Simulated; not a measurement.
## CeS (Fm-3m): vibrational entropy S against temperature, fitted and tested on a withheld row

System: CeS (Fm-3m), 1 Ce and 1 S in the cell. Cell as run: a = 3.915, b = 3.915, c = 3.915 Å, angles 60.0, 60.0, 60.0°, 2 atoms. From the study “CeS (Fm-3m): phonons and vibrational spectra”.

Method: DFT LDA+U, scalar-relativistic, plane waves, PAW. Settings shared by all rows: cutoff 420 eV, 16×16×16 k-mesh, 4×4×4 q-mesh, Methfessel-Paxton occupations, smearing width 0.2 eV, U eff Ce: 5.0 eV, Hubbard terms Ce f U_eff 5 eV. This run has no spin polarisation, although Ce can carry a moment. The program's warnings: eigensolver not converged, filled band counts differ across k points and unstable at wavevector. The phonon runs are without spin polarisation, although Ce often carries a moment. Spin-orbit coupling is left out, which can matter for the heavy elements here. A phonon run warned that its eigensolver left some bands unconverged in a pass. These are harmonic frequencies at zero temperature: anharmonic shifts, linewidths and thermal expansion are left out.

Harmonic thermodynamic functions per atom, from the density of states. Interpolated from a 4×4×4 q mesh.

Computed values, one withheld:

```tsv
temperature (K)	vibrational entropy S (J/mol-atom/K)
0	0.00
50	2.90
100	9.53
200	21.23
300	29.94
400	36.59
500	41.90
600	?
700	50.06
800	53.34
900	56.24
1000	58.84
```

What vibrational entropy S should the row at temperature = 600 K hold? Fit a suitable law to the other rows.

**Law.** At high temperature the harmonic entropy is S = 3R [ln(T/θ₀) + 1] + b/T², with kθ₀ the geometric mean of ħω, so S − 3R ln T is a straight line in 1/T² (3R = 24.943 J/(mol K), T in K). Only rows from 300 K up are used. In symbols, S − 3R ln T = c0 + c1 (10⁴/T²), with vibrational entropy S in J/mol-atom/K.

**Fit.** Least squares on 7 rows: the means are 0.0388556 for 10⁴/T² and -113.135 for S − 3R ln T; the sums about the means are Sxx = 0.00819644 and Sxy = 0.0920201. So c1 = Sxy/Sxx = 11.2268 and c0 = -113.135 − c1 × 0.0388556 = -113.571.

```tsv
temperature (K)	10⁴/T²	S − 3R ln T	computed	fit	computed − fit
300	0.11111	-112.3317	29.94	29.948	-0.008
400	0.0625	-112.8575	36.59	36.578	0.012
500	0.04	-113.1135	41.90	41.892	0.008
700	0.020408	-113.3462	50.06	50.064	-0.004
800	0.015625	-113.3969	53.34	53.341	-0.001
900	0.012346	-113.4349	56.24	56.242	-0.002
1000	0.01	-113.4629	58.84	58.844	-0.004
```

The intercept is 3R (1 − ln θ₀), so θ₀ = exp(1 − c0/3R) = 258 K, or 179 cm⁻¹.

**Prediction.** At temperature = 600 K, 10⁴/T² = 0.027778, the fit gives S − 3R ln T = -113.2591, so the law predicts 46.302 J/mol-atom/K. The computed value is 46.30 J/mol-atom/K, within one unit of its last digit of the prediction. The row lies between fitted rows, so this is an interpolation.

The run (DFPT phonons, LDA+U, CeS, 2 atoms, k-mesh 16×16×16, cutoff 420 eV, q-mesh 4×4×4) took 21 min on 4 threads of Arm Neoverse V2, shared host.

[Logs are printed without paths, hosts, clocks, repeated set-up lines and the standing remarks that a program may print on its own settings, such as how far it seeks lower states.]

[Hosts, paths, dates, database ids (printed as entryN), source tags and the programs' standing remarks are cut or masked in the printed files.]
